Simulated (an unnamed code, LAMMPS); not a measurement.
# Which site? a vacancy of O in glassy 63GeO2-37SiO2 (mol %) (105 atoms): runs compared

Aim: make a vacancy of O at several sites of glassy 63GeO2-37SiO2 (mol %) (105 atoms), relax each, and compare their energies.

Computed with the unnamed code: Kohn-Sham DFT, PBE, PAW (set soft_2), plane waves.

## 1. The cell as built

The cell holds 105 atoms: 22 Ge, 13 Si and 70 O. Its edges and angles: a = 11.890 Å, b = 11.890 Å, c = 11.890 Å, α = 90.0°, β = 90.0°, γ = 90.0°. 105 atoms (22 Ge, 13 Si, 70 O) placed at random at 3.15 g/cm³, melted at 4000 K for 10 ps at fixed volume with the Morse and Coulomb pair potential with partial charges (Pedone, Malavasi, Menziani, Cormack and Segre, J. Phys. Chem. B 110, 11780 (2006)). Quenched from 4000 K to 300 K at 25 K/ps and fixed volume, held 10 ps at zero pressure, then minimised at fixed cell.

Limits known from the start: The quench rate of 25 K/ps is many orders above laboratory rates, so the cell is likely richer in defects and strain than a real sample. The starting topology of bonds comes from the classical model, and needn't be the one that DFT or experiment would give. Sampling is at Γ alone, for a cell whose shortest periodic width is 12 Å.

## 2. The reference run

The reference is a single point at the end of the relaxation.

Every defect cell starts from the geometry of this run and is relaxed in the fixed cell.

Its input, with most atom lines left out:

```yaml
crystal:
  lattice:
    - [11.88987, 0.0, 0.0]
    - [0.0, 11.88987, 0.0]
    - [0.0, 0.0, 11.88987]
  atoms:
    - { symbol: Ge, position: [0.72623, 0.35644, 0.48848] }
    - { symbol: Ge, position: [0.25688, 0.70276, 0.85819] }
    - { symbol: Ge, position: [0.21065, 0.9196, 0.6698] }
    - { symbol: Ge, position: [0.09577, 0.59588, 0.06656] }
    - { symbol: Ge, position: [0.2132, 0.17495, 0.64977] }
    - { symbol: Ge, position: [0.23396, 0.52334, 0.27698] }
    - { symbol: Ge, position: [0.39955, 0.1004, 0.45253] }
    [... atom lines 8 to 105 left out ...]
kpoints:
  mp_grid: { grid: [1, 1, 1] }
hamiltonian:
  xc: pbe
scf:
  occupations: { method: fixed }
output:
  forces: true
  stress: true
  populations: intrinsic
  dos:
    method: { smearing: { sigma: 0.15 } }
    de: 0.1
    projected: { site_lists: { Ge: [Ge], O: [O], Si: [Si] } }
  eigenvalues: true
  write_density: true
  write_potential: true
  volumetric_format: npy
```

| Item | Value |
| --- | --- |
| free energy per atom | -1357.2110 eV/atom |
| r.m.s. force component | 0.00325 eV/Å |
| pressure | -2.111 GPa |

Filled and empty levels are parted by 2.83 eV (at Γ alone); a semilocal functional tends to put such gaps too low. In a disordered cell it changes from sample to sample, and tail or defect levels can set it.

## 3. The runs

Each row is one run, on 4 threads of Arm Neoverse V2, shared host. The free energy is the program's total, comparable only between runs with the same functional, potentials and atoms.

```tsv
run	atoms	outcome	ionic steps, all passes	free energy (eV)	time	host memory (GiB)
Single point at the start	105	converged	-	-142499.747	17 s	2.2
Relaxation	105	converged	14	-142507.150	3.4 min	2.2
Single point at the relaxed geometry	105	converged	-	-142507.150	32 s	2.4
Vacancy of O, site O72	104	converged	8	-141937.041	6.5 min	4.1
Vacancy of O, site O83	104	converged	17	-141938.923	12 min	4.1
Vacancy of O, site O102	104	converged	8	-141938.233	6.6 min	4.2
Vacancy of O, site O61	104	converged	11	-141938.160	8.5 min	4.1
Vacancy of O, site O47	104	converged	8	-141938.912	6.5 min	4.1
Vacancy of O, site O43	104	converged	7	-141936.687	5.5 min	4.1
```

In some runs the program notes that the exchange-correlation potential is rough where the density is thin and starting moments were not kept.

The surroundings of site O83, the cheapest one, after relaxation: 11 atoms, nearest first, with positions taken from that point. Atoms keep their numbers of the cell before the removal, where the removed atom was number 83.

```tsv
atom	x	y	z	distance (Å)	bonds
Ge15	0.18	1.29	-0.44	1.37	4
Ge11	0.86	-1.33	-0.31	1.62	4
O104	0.23	1.42	1.33	1.96	2
O102	-0.30	-2.64	0.08	2.66	2
O76	1.60	2.00	-1.21	2.83	2
O78	-1.11	2.48	-0.84	2.85	2
O73	2.16	-1.73	0.87	2.90	2
O52	1.59	-1.61	-1.94	2.98	2
O81	-0.32	-0.24	-3.49	3.51	2
Ge20	0.43	2.55	2.67	3.71	4
O53	-3.52	0.75	-1.13	3.78	2
```

The column of bonds counts only the pairs O-Ge within 2.23 Å, O-Si within 2.08 Å, Ge-Ge within 2.71 Å; other neighbours, such as metal atoms beside each other in a compound, aren't counted, and periodic images can show an atom twice.

## 4. The sites compared

All these cells hold the same atoms, so their energies can be compared with no chemical potential.

```tsv
site	neighbours	mean distance (Å)	atoms within 6 Å	energy over the best site (eV)	before relaxation (eV)	gain on relaxing (eV)
O83	Ge2	1.79	51	0.00	0.06	0.49
O47	Ge2	1.78	61	0.01	0.00	0.42
O102	SiGe	1.71	54	0.69	1.04	0.79
O61	SiGe	1.72	60	0.76	1.06	0.73
O72	Si2	1.63	57	1.88	2.33	0.89
O43	Si2	1.64	57	2.24	2.36	0.56
```

Neighbours are those of the relaxed host within 2.23 Å (O-Ge), 2.08 Å (O-Si); other pairs aren't counted.

## 5. Findings

The cheapest site is O83 (2 neighbours, Ge2); the dearest, O43 (2 neighbours, Si2), costs 2.2 eV more. O47 lies within 0.02 eV of the cheapest, a tie at this tolerance. The make-up of the first shell tracks the energy: each Ge neighbour changes it by about -1.03 eV, over 3 kinds of shell. Relaxation changes the order: the best site before relaxing was O47.

Caveats: Defects are neutral and interact with their images. The reference ran with fixed occupations, but 6 of the 6 defect cells with fermi-dirac smearing of 0.025 eV, spin polarised. In a disordered cell the relaxation can also rearrange atoms far from the site. In the spin-polarised runs the search for a state of lower energy was switched off. Only 6 of the 70 O sites were tried; unless symmetry makes the others alike to these, a cheaper one may exist. The pressure of -2.1 GPa shows the cell to be stretched for this functional.

The DFT runs together took 50 min of wall time.

[Logs are printed without paths, hosts, clocks, repeated set-up lines and the standing remarks that a program may print on its own settings, such as how far it seeks lower states.]

[Hosts, paths, dates, database ids (printed as entryN), source tags and the programs' standing remarks are cut or masked in the printed files.]
